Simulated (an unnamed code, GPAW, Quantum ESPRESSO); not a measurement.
# Bands by layer and vacuum level of monolayer ZrSeS, part 2 of 9

Aim: the bands that angle-resolved photoemission would see on monolayer ZrSeS, and the vacuum level.

unnamed code, Quantum ESPRESSO 7.5 and GPAW 26.7.0; DFT, LDA, plane-wave PAW, default files, scalar-relativistic (the session's first sound run).

So far, gap on the k-mesh (eV): step 2 (the crystal that the slab is cut from) 0.587.

### Step 3. Relaxing the atoms

System of this step: ZrSeS. The cell holds 3 atoms: 1 S, 1 Zr and 1 Se. Cell: a = 3.750 Å, b = 3.750 Å, c = 17.997 Å, α = 90.0°, β = 90.0°, γ = 120.0°. It derives from ZrSeS. How the cell was made: sheets cut from a layered crystal; 1 sheet. Regions: L1, 1 atom (1 S); L2, 1 atom (1 Zr); L3, 1 atom (1 Se). Vacuum lies along c.

The cut or typed positions aren't at rest, and spectra shift with geometry, so the relaxation comes first. A dipole correction cancels the field between unlike faces. A dispersion term is on. Its parameters are those fitted for PBE, a rough choice beside LDA, which binds strongly by itself.

input.yaml

```yaml
crystal:
  lattice:
    - [3.750023834, 0.0, 0.0]
    - [-1.875011917, 3.247615905, 0.0]
    - [0.0, 0.0, 17.9972878938]
  atoms:
    - { symbol: S, position: [0.333333333, 0.666666667, 0.583270544] }
    - { symbol: Zr, position: [0.0, 0.0, 0.506500545] }
    - { symbol: Se, position: [0.666666667, 0.333333333, 0.416729456] }
kpoints:
  mp_grid: { grid: [6, 6, 1] }
scf:
  occupations: { method: fermi_dirac, width: 0.02 }
  n_extra_bands: 8
hamiltonian:
  xc: lda
  pseudopotentials: { kind: paw }
  dispersion: d3bj
output:
  forces: true
  write_potential: true
  volumetric_format: []
efield:
  axis: 3
  dipole_correction: true
relax:
  f_tol: 0.03
  max_steps: 45
```

Launch:

```bash
dft run input.yaml --threads 4 --pin off --max-ram 12288MiB --backend cpu --events-out ev --progress --plain --runs-dir out
```

Numbers of over 12 decimals in the logs are rounded to 6 here.

Log:

```text
Warning: the engine holds no damping parameters fitted to this dispersion correction and functional, so the run takes those fitted to pbe (hamiltonian.dispersion, under Limitations)
[...]
Crystal: 3 atoms, lattice volume = 219.182 Å³
Basis set: ecut = 420 eV, 4309 PW (Γ)
Bands: 25, of which v1, the nominal top of the filled ones, is band 17 counted from 1 (16 counted from 0)
Symmetry: 6 space group operations
[...]
k-points: 7 of 36 (time reversal used)
[...]
SCF iter   1: F=—  HF=-10335.196994 eV  |F-HF|=—  |Δ(HF+E_count)|=         —  Δρ=3.58e-3  dr2=6.05e-2  ethr=1.77e-3  p=-0.004 e·Å  D=-2.94e-3 V/Å  ΔV_dip=0.05 eV  dr2_dipole=8.25e-3  V_vac-E_F(+/−)=5.73/5.68 eV  ⟨swp⟩=7.9  Hψ=929  notcnv=0
efield: sawtooth ramp at fractional position 0.9500 (placed from the atoms, in the widest stretch of the axis that holds none; the zero of the levels goes with the place), width 0.1000; the density the first Hamiltonian is built on has a dipole p = -0.004 e·Å; the dipole correction subtracts the counter field D = -2.94e-3 V/Å, which shifts the + side's vacuum level by +0.05 eV against the − side's; the planar-averaged density in the ramp window peaks in size at 4.4e-5 e/Å³
[...]
SCF iter   2: F=—  HF=-10335.197604 eV  |F-HF|=—  |Δ(HF+E_count)|=   6.10e-4  Δρ=2.45e-3  dr2=7.01e-2  ethr=1.78e-4  p=0.029 e·Å  D=2.40e-2 V/Å  ΔV_dip=-0.43 eV  dr2_dipole=2.12e-2  V_vac-E_F(+/−)=5.45/5.89 eV  ⟨swp⟩=3.0  Hψ=331  notcnv=0  defer=18
[...]
SCF iter   6: F=-10335.187967 eV  HF=-10335.187966 eV  |F-HF|=9.96e-7  |Δ(HF+E_count)|=   7.36e-6  Δρ=2.70e-5  dr2=2.98e-6  ethr=6.62e-8  p=0.003 e·Å  D=2.83e-3 V/Å  ΔV_dip=-0.05 eV  dr2_dipole=2.83e-7  V_vac-E_F(+/−)=5.72/5.78 eV  ⟨swp⟩=12.1  Hψ=1471  notcnv=0
SCF 1 converged in 6 iterations: F = -10335.187967 eV  dr2 = 2.98e-6
[...]
relax step   1: F+E_penalty+E_count = -10335.18796734 eV  Δ(F+E_penalty+E_count) = +0.000e0 eV  max|allowed force component| = 5.379e-1 eV/Å  Δτ_max = 0.0000 Å  (6 SCF iters, dr2 threshold 2.25e-5 eV, accepted)
[...]
iter 1 solved again at ethr=2.87e-4 eV; its pass at ethr=3.10e-3 eV (dr2=9.76e-2 eV) is discarded
SCF iter   1: F=—  HF=-10335.163011 eV  |F-HF|=—  |Δ(HF+E_count)|=         —  Δρ=4.11e-3  dr2=1.22e-1  ethr=2.87e-4  p=0.003 e·Å  D=2.83e-3 V/Å  ΔV_dip=-0.05 eV  dr2_dipole=3.07e-4  V_vac-E_F(+/−)=5.75/5.80 eV  ⟨swp⟩=2.0  Hψ=776  notcnv=0  defer=14
efield: sawtooth ramp at fractional position 0.9500 (handed on by an earlier solve), width 0.1000; the density the first Hamiltonian is built on has a dipole p = 0.003 e·Å; the dipole correction subtracts the counter field D = 2.83e-3 V/Å, which shifts the + side's vacuum level by -0.05 eV against the − side's; the planar-averaged density in the ramp window peaks in size at 7.3e-6 e/Å³
eigensolver tolerance schedule calibrated: the retry pair's looser diagonalisation under-reported the residual by θ = 0.20 (0.19/decade); ethr = c·dr2/N_el runs at the constant in force after the calibration composes with the one it found (an armed cap, an earlier calibration), c = 2.7e-2
[...]
SCF iter   2: F=—  HF=-10335.141000 eV  |F-HF|=—  |Δ(HF+E_count)|=   2.20e-2  Δρ=2.29e-3  dr2=2.49e-2  ethr=9.68e-5  p=-0.003 e·Å  D=-2.50e-3 V/Å  ΔV_dip=0.04 eV  dr2_dipole=1.13e-3  V_vac-E_F(+/−)=5.58/5.53 eV  ⟨swp⟩=3.3  Hψ=331  notcnv=0  defer=17
[...]
SCF iter   6: F=-10335.135494 eV  HF=-10335.135493 eV  |F-HF|=1.06e-6  |Δ(HF+E_count)|=   4.22e-6  Δρ=3.89e-5  dr2=4.16e-6  ethr=1.44e-8  p=0.004 e·Å  D=2.95e-3 V/Å  ΔV_dip=-0.05 eV  dr2_dipole=1.28e-7  V_vac-E_F(+/−)=5.61/5.66 eV  ⟨swp⟩=12.3  Hψ=1454  notcnv=0
SCF 2 converged in 6 iterations: F = -10335.135494 eV  dr2 = 4.16e-6
relax step   2: F+E_penalty+E_count = -10335.13549394 eV  Δ(F+E_penalty+E_count) = +5.247e-2 eV  max|allowed force component| = 1.093e0 eV/Å  Δτ_max = 0.1382 Å  (6 SCF iters, dr2 threshold 1.81e-5 eV, rejected (line search))
SCF iter   1: F=—  HF=-10335.223983 eV  |F-HF|=—  |Δ(HF+E_count)|=         —  Δρ=2.74e-3  dr2=5.83e-2  ethr=1.33e-3  p=0.004 e·Å  D=2.95e-3 V/Å  ΔV_dip=-0.05 eV  dr2_dipole=1.16e-3  V_vac-E_F(+/−)=5.60/5.65 eV  ⟨swp⟩=4.0  Hψ=478  notcnv=0  defer=19
[...]
SCF iter   8: F=-10335.213250 eV  HF=-10335.213250 eV  |F-HF|=6.03e-9  |Δ(HF+E_count)|=   4.31e-8  Δρ=1.71e-6  dr2=9.11e-9  ethr=2.94e-10  p=0.007 e·Å  D=5.76e-3 V/Å  ΔV_dip=-0.10 eV  dr2_dipole=1.77e-10  V_vac-E_F(+/−)=5.65/5.76 eV  ⟨swp⟩=9.7  Hψ=1016  notcnv=0
SCF 3 converged in 8 iterations: F = -10335.213250 eV  dr2 = 9.11e-9
relax step   3: F+E_penalty+E_count = -10335.21325001 eV  Δ(F+E_penalty+E_count) = -2.528e-2 eV  max|allowed force component| = 6.221e-2 eV/Å  Δτ_max = 0.0529 Å  (8 SCF iters, accepted)
SCF iter   1: F=—  HF=-10335.213497 eV  |F-HF|=—  |Δ(HF+E_count)|=         —  Δρ=1.17e-4  dr2=1.10e-4  ethr=2.74e-6  p=0.007 e·Å  D=5.76e-3 V/Å  ΔV_dip=-0.10 eV  dr2_dipole=2.34e-5  V_vac-E_F(+/−)=5.65/5.75 eV  ⟨swp⟩=2.0  Hψ=369  notcnv=0  defer=19
[...]
SCF iter   5: F=-10335.213449 eV  HF=-10335.213449 eV  |F-HF|=8.46e-9  |Δ(HF+E_count)|=   1.37e-7  Δρ=4.74e-6  dr2=4.79e-8  ethr=2.94e-10  p=0.008 e·Å  D=6.56e-3 V/Å  ΔV_dip=-0.12 eV  dr2_dipole=1.58e-11  V_vac-E_F(+/−)=5.64/5.76 eV  ⟨swp⟩=9.1  Hψ=1178  notcnv=0
SCF 4 converged in 5 iterations: F = -10335.213449 eV  dr2 = 4.79e-8
relax step   4: F+E_penalty+E_count = -10335.21344942 eV  Δ(F+E_penalty+E_count) = -1.994e-4 eV  max|allowed force component| = 1.813e-2 eV/Å  Δτ_max = 0.0037 Å  (5 SCF iters, accepted)
NSCF: frozen V_eff on 7 k-points
the band table was solved once a step of the walk had ended and its energy, with any forces and stress, was formed, with the checks that follow a solve (1218 applications of the Hamiltonian). They found nothing against the state; the energy, forces and stress were not computed again (output.eigenvalues in the input reference)
WARN: The output density's exchange-correlation potential varies sharply where the density is thin. Do not read a vacuum level from v_tot or v_xc, or from such a field of the output density. On a cell that repeats whose density bears no net charge and no dipole along the vacuum's axis use v_es (v_loc + v_h of the components); under efield.dipole_correction with no amplitude use v_es + v_field, which holds any externa [...]
SCF converged after 5 iterations
Free energy (F): -10335.213449 eV
[...]
Internal energy: -10335.213449 eV  (E = F + TS)
E sigma→0 (E₀):  -10335.213449 eV
Fermi energy:    -1.129936 eV
Dipole field:    D = 0.006564 V/Å  (p = 0.007951 e·Å, saw-weighted, corrected)
Work function:   Φ+ = 5.6437 eV   Φ− = 5.7619 eV
Levels:          The Fermi level and band energies are counted from a zero that moves with the ramp; work functions are not
[...]
--- Forces (eV/Å), atoms counted from 1 ---
  atom   1  S      0.00000000    -0.00000000    -0.00935772
  atom   2  Zr     0.00000000     0.00000000     0.01820034
  atom   3  Se     0.00000000     0.00000000    -0.00863542
  max |Σ_I F_I| component: 2.07e-4 eV/Å
--- Band table (eV; the first three rows and the last of 7) ---
  k-point 0: bands = [... 13 lower, -4.5661, -2.5522, -1.5467, -1.5467, -0.3535, -0.3535, 0.6688, 3.3256, ... 4 higher]
  k-point 1: bands = [... 13 lower, -4.4199, -3.1018, -2.2028, -2.1023, -0.2876, 0.4344, 1.0595, 2.4976, ... 4 higher]
  k-point 2: bands = [... 13 lower, -4.2621, -4.1497, -2.6241, -2.4641, -0.5787, 1.0596, 1.3720, 3.1209, ... 4 higher]
  k-point 6: bands = [... 13 lower, -4.9294, -3.6032, -3.4360, -3.3533, 0.2572, 0.9895, 1.3208, 3.1205, ... 4 higher]
--- Relaxed structure (4 steps of the walk, 3 accepted, 0 SCFs on fresh bases) ---
  F+E_penalty+E_count = -10335.21344942 eV   max|allowed force component| = 1.813e-2 eV/Å
  atoms:
    - { symbol: S, position: [0.333333, 0.666667, 0.580424] }
    - { symbol: Zr, position: [0, 0, 0.506680] }
    - { symbol: Se, position: [0.666667, 0.333333, 0.419396] }
```

Run time: 2.8 s. Hardware: 4 threads of Intel Xeon Platinum 8488C (Sapphire Rapids), shared host; peak memory 0.51 GiB; 9.4 s of CPU time.

The steps of the relaxation:

```csv
step,energy less that of the first step (eV),largest force component (eV/Å)
1,0.0000,0.5379
2,0.0525,1.0931
3,-0.0253,0.0622
4,-0.0255,0.0181
```

Relaxation step 2 was tried and not accepted.

The run keeps the 6 symmetry operations that it works with, so distortions that break them were not tested.

The atoms that moved most (Å):

```csv
atom,dx,dy,dz,length
S1,0.000,0.000,-0.051,0.051
Se3,0.000,0.000,0.048,0.048
```

The relaxed structure:

```
S Zr Se
1.0
     3.75002    0.00000    0.00000
    -1.87501    3.24762    0.00000
     0.00000    0.00000   17.99729
S Zr Se
1 1 1
Direct
  0.33333 0.66667 0.58042
  0.00000 0.00000 0.50668
  0.66667 0.33333 0.41940
```

Numbers from this step:

- free energy: -10335.2134 eV
- Fermi energy: -1.130 eV
- gap on the k-mesh: 0.8416 eV
- ionisation potential, upper face: 6.061 eV
- upper vacuum level less the lowest empty level (Kohn–Sham affinity): 5.219 eV
- ionisation potential, lower face: 6.179 eV

The relaxation ends 8.5 meV an atom lower, with a largest force component of 0.018 eV/Å.

### Step 4. Bands by layer

The main run: bands along the zone's path, the projected DOS and the planar potential.

input.yaml

```yaml
crystal:
  lattice:
    - [3.750023834, 0.0, 0.0]
    - [-1.875011917, 3.247615905, 0.0]
    - [0.0, 0.0, 17.9972878938]
  atoms:
    - { symbol: S, position: [0.3333333333, 0.6666666667, 0.5804240447] }
    - { symbol: Zr, position: [0.0, 0.0, 0.5066803779] }
    - { symbol: Se, position: [0.6666666667, 0.3333333333, 0.4193961224] }
kpoints:
  mp_grid: { grid: [12, 12, 1] }
scf:
  occupations: { method: fermi_dirac, width: 0.02 }
  n_extra_bands: 8
hamiltonian:
  xc: lda
  pseudopotentials: { kind: paw }
output:
  forces: true
  write_potential: true
  volumetric_format: []
  efg: { contact_densities: true }
  dos:
    projected: true
    de: 0.05
    e_range: [-30, 12]
    method: { smearing: { sigma: 0.12, scheme: gaussian } }
  eigenstates:
    kpoints:
      - [0.33333333, 0.33333333, 0.0]
      - [0.31666667, 0.31666667, 0.0]
      - [0.3, 0.3, 0.0]
      - [0.28333333, 0.28333333, 0.0]
      - [0.26666667, 0.26666667, 0.0]
      - [0.25, 0.25, 0.0]
      # [... 40 more points ...]
      - [0.36666667, 0.26666667, 0.0]
      - [0.35, 0.3, 0.0]
    e_range: [-8.0, 6.0]
    unfold:
      supercell_matrix: [[1, 0, 0], [0, 1, 0], [0, 0, 1]]
      layers:
        axis: 3
        edges: [0.197141, 0.441217, 0.466572, 0.533248, 0.558866, 0.802679]
efield:
  axis: 3
  dipole_correction: true
```

Log:

```text
[...]
Crystal: 3 atoms, lattice volume = 219.182 Å³
Basis set: ecut = 420 eV, 4309 PW (Γ)
Bands: 25, of which v1, the nominal top of the filled ones, is band 17 counted from 1 (16 counted from 0)
Symmetry: 6 space group operations
[...]
k-points: 19 of 144 (time reversal used)
[...]
SCF iter   1: F=—  HF=-10334.466753 eV  |F-HF|=—  |Δ(HF+E_count)|=         —  Δρ=3.64e-3  dr2=5.20e-2  ethr=1.77e-3  p=0.004 e·Å  D=3.29e-3 V/Å  ΔV_dip=-0.06 eV  dr2_dipole=4.39e-3  V_vac-E_F(+/−)=5.62/5.68 eV  ⟨swp⟩=7.5  Hψ=2545  notcnv=0  defer=2
[...]
SCF iter   8: F=-10334.457864 eV  HF=-10334.457864 eV  |F-HF|=2.61e-9  |Δ(HF+E_count)|=   3.52e-7  Δρ=1.95e-6  dr2=1.44e-8  ethr=2.94e-10  p=0.007 e·Å  D=6.14e-3 V/Å  ΔV_dip=-0.11 eV  dr2_dipole=4.90e-10  V_vac-E_F(+/−)=5.65/5.76 eV  ⟨swp⟩=19.3  Hψ=3633  notcnv=0
SCF 1 converged in 8 iterations: F = -10334.457864 eV  dr2 = 1.44e-8
[...]
efield: sawtooth ramp at fractional position 0.9499 (kept from the solve that this one continues, or follows in the run), width 0.1000; the density the first Hamiltonian is built on has a dipole p = 0.007 e·Å; the dipole correction subtracts the counter field D = 6.14e-3 V/Å, which shifts the + side's vacuum level by -0.11 eV against the − side's; the planar-averaged density in the ramp window peaks in size at 7.0e-6 e/Å³
[...]
SCF converged after 8 iterations
Free energy (F): -10334.457864 eV
[...]
Internal energy: -10334.457864 eV  (E = F + TS)
E sigma→0 (E₀):  -10334.457864 eV
Fermi energy:    -1.133658 eV
Dipole field:    D = 0.006171 V/Å  (p = 0.007475 e·Å, saw-weighted, corrected)
Work function:   Φ+ = 5.6511 eV   Φ− = 5.7622 eV
[...]
--- Forces (eV/Å), atoms counted from 1 ---
  atom   1  S      0.00000000    -0.00000000     0.06876285
  atom   2  Zr     0.00000000    -0.00000000     0.03883270
  atom   3  Se    -0.00000000     0.00000000    -0.10739577
  max |Σ_I F_I| component: 2.00e-4 eV/Å
[...]
atom   1  S  V_zz =    -0.060771   η = 0.0000   by run symmetry: allowed
            electrostatic potential = -1624.929785 V   contact ρ = 19604.098476 e/Å³
  atom   2  Zr V_zz =    -0.876721   η = 0.0000   by run symmetry: allowed
            electrostatic potential = -5911.272357 V   contact ρ = 488376.835930 e/Å³
  atom   3  Se V_zz =    -3.786179   η = 0.0000   by run symmetry: allowed
            electrostatic potential = -4700.859855 V   contact ρ = 261625.331811 e/Å³
--- Band table (eV; the first three rows and the last of 19) ---
  k-point 0: bands = [... 13 lower, -4.5655, -2.5566, -1.5534, -1.5534, -0.3466, -0.3466, 0.6754, 3.3255, ... 4 higher]
  k-point 1: bands = [... 13 lower, -4.5238, -2.4197, -2.0729, -1.8036, -0.2425, -0.0578, 0.8104, 2.9773, ... 4 higher]
  k-point 2: bands = [... 13 lower, -4.4193, -3.1055, -2.2071, -2.1072, -0.2822, 0.4387, 1.0648, 2.5002, ... 4 higher]
  k-point 18: bands = [... 13 lower, -4.9339, -3.6029, -3.4405, -3.3578, 0.2649, 0.9938, 1.3255, 3.1241, ... 4 higher]
```

The job ended after 6.3 s (4 threads; peak memory 0.64 GiB).

Numbers from this step:

```yaml
free_energy: -10334.4579 eV
fermi_energy: -1.134 eV
gap_on_the_k_mesh: 0.8535 eV
share_of_occupied_states_in_no_projected_shell: 0.0059 of the occupied states in the window
ionisation_potential_upper_face: 6.071 eV
upper_vacuum_level_less_the_lowest_empty_level_kohn_sham_affinity: 5.218 eV
ionisation_potential_lower_face: 6.182 eV
```

A(k,E), total over k along the path and E. Zero: valence-band maximum.

Ten even steps from '0' (0.02 eV⁻¹) to '9' (2.78 eV⁻¹), each cell a mean:
```
234444787541114433431000002332
000112112100000133100000000000
222223321000000011223344332222
777653344431112456777766778877
344455543234444454211100011233
334445568985347631100000013443
000000111136874344444433441000
000000000001211000011122100000
000000011138984111000000000000
000013456994249986531111100000
112442245544444524579888743211
875335434200000141111233467678
899975541000000024323444457998
125666554445554456899889876531
986567887776667777665544455579
776665445554445555543110012467
011100000011111000013443444210
000000000000000000000011110000
000000000000000000000000000000
000000000000000000000000000000
000000000000000000000000000000
000000000000000000000000000000
```
Columns: k along the path (Å⁻¹) from 0 to 2.64; rows upwards: E (eV) from -7.28 to 4.52.

A(k,E), top over k along the path and E. Zero: valence-band maximum.

Ten even steps from '_' (0.01 eV⁻¹) to '@' (1.00 eV⁻¹), each cell a mean:
```
__..::::::--==**++====......----::::--::____________......__
__________..........__________..::::..______________________
__________......____________________........________________
::::::::......::::--::......::::------::::............::::::
......::::::::::....::------::::::....__________________....
......::::::::--====--::..::--::....______________..::::....
____________________..::--::....::::::------::::--::..______
______________________......______________........__________
____________________::++****::..____________________________
________..::----==++**--..::++++++====::..__________________
____..----....::::==----------==..::::==++++======::....____
++++--::....::::--..__________..--..____....::::::======++++
####****++++++==..______________..--::::::--========++**####
..::++####**++++++======++======++**%%@@@@%%@@@@@@%%%%**--..
####++====++######****++++++**********++++========++++++####
%%%%######**++========------========++++--..______..::==##%%
..........____________........________..--====--======--....
____________________________________________........________
____________________________________________________________
____________________________________________________________
____________________________________________________________
____________________________________________________________
```
Columns: k along the path (Å⁻¹) from 0 to 2.64; rows upwards: E (eV) from -7.28 to 4.52.

A(k,E), middle over k along the path and E. Zero: valence-band maximum.

Ten even steps from '_' (0.00 eV⁻¹) to '@' (1.50 eV⁻¹), each cell a mean:
```
..::--------++**++----..____::--::::--::____________..::::..
________............__________..::::..______________________
::::::::--==--::__________________....::--====++==----::::::
%%%%####++--::----::..______..::--==**##%%%%@@@@@@@@@@@@%%%%
----==========--::..::::::::::::====::................::----
----------====++**##**==--==**++::..______________..::------
________________....::**##**--::--------::::::::::::..______
________________________..________________......____________
______________________........______________________________
__________........::::..__..::::::......____________________
______....____..................__....::::::::::::....______
--::..............______________..__________......::::::::--
--------::......__________________..........::::::::--------
__....::::::::::::::::------::::::::--==----------::::::..__
--::::::::--==========------======----::::..............::--
::::::::::::::::--------::----------::::..____________..::::
______________________......____________................____
____________________________________________________________
____________________________________________________________
____________________________________________________________
____________________________________________________________
____________________________________________________________
```
Columns: k along the path (Å⁻¹) from 0 to 2.64; rows upwards: E (eV) from -7.28 to 4.52.

(Continued in part 3 of 9.)

[Logs are printed without paths, hosts, clocks, repeated set-up lines and the standing remarks that a program may print on its own settings, such as how far it seeks lower states.]

[Hosts, paths, dates, database ids (printed as entryN), source tags and the programs' standing remarks are cut or masked in the printed files.]

[Maps of the electrostatic potential energy from the unnamed code leave out the sawtooth potential of an applied field or a dipole correction, so their vacuum need not be flat; work functions include it.]
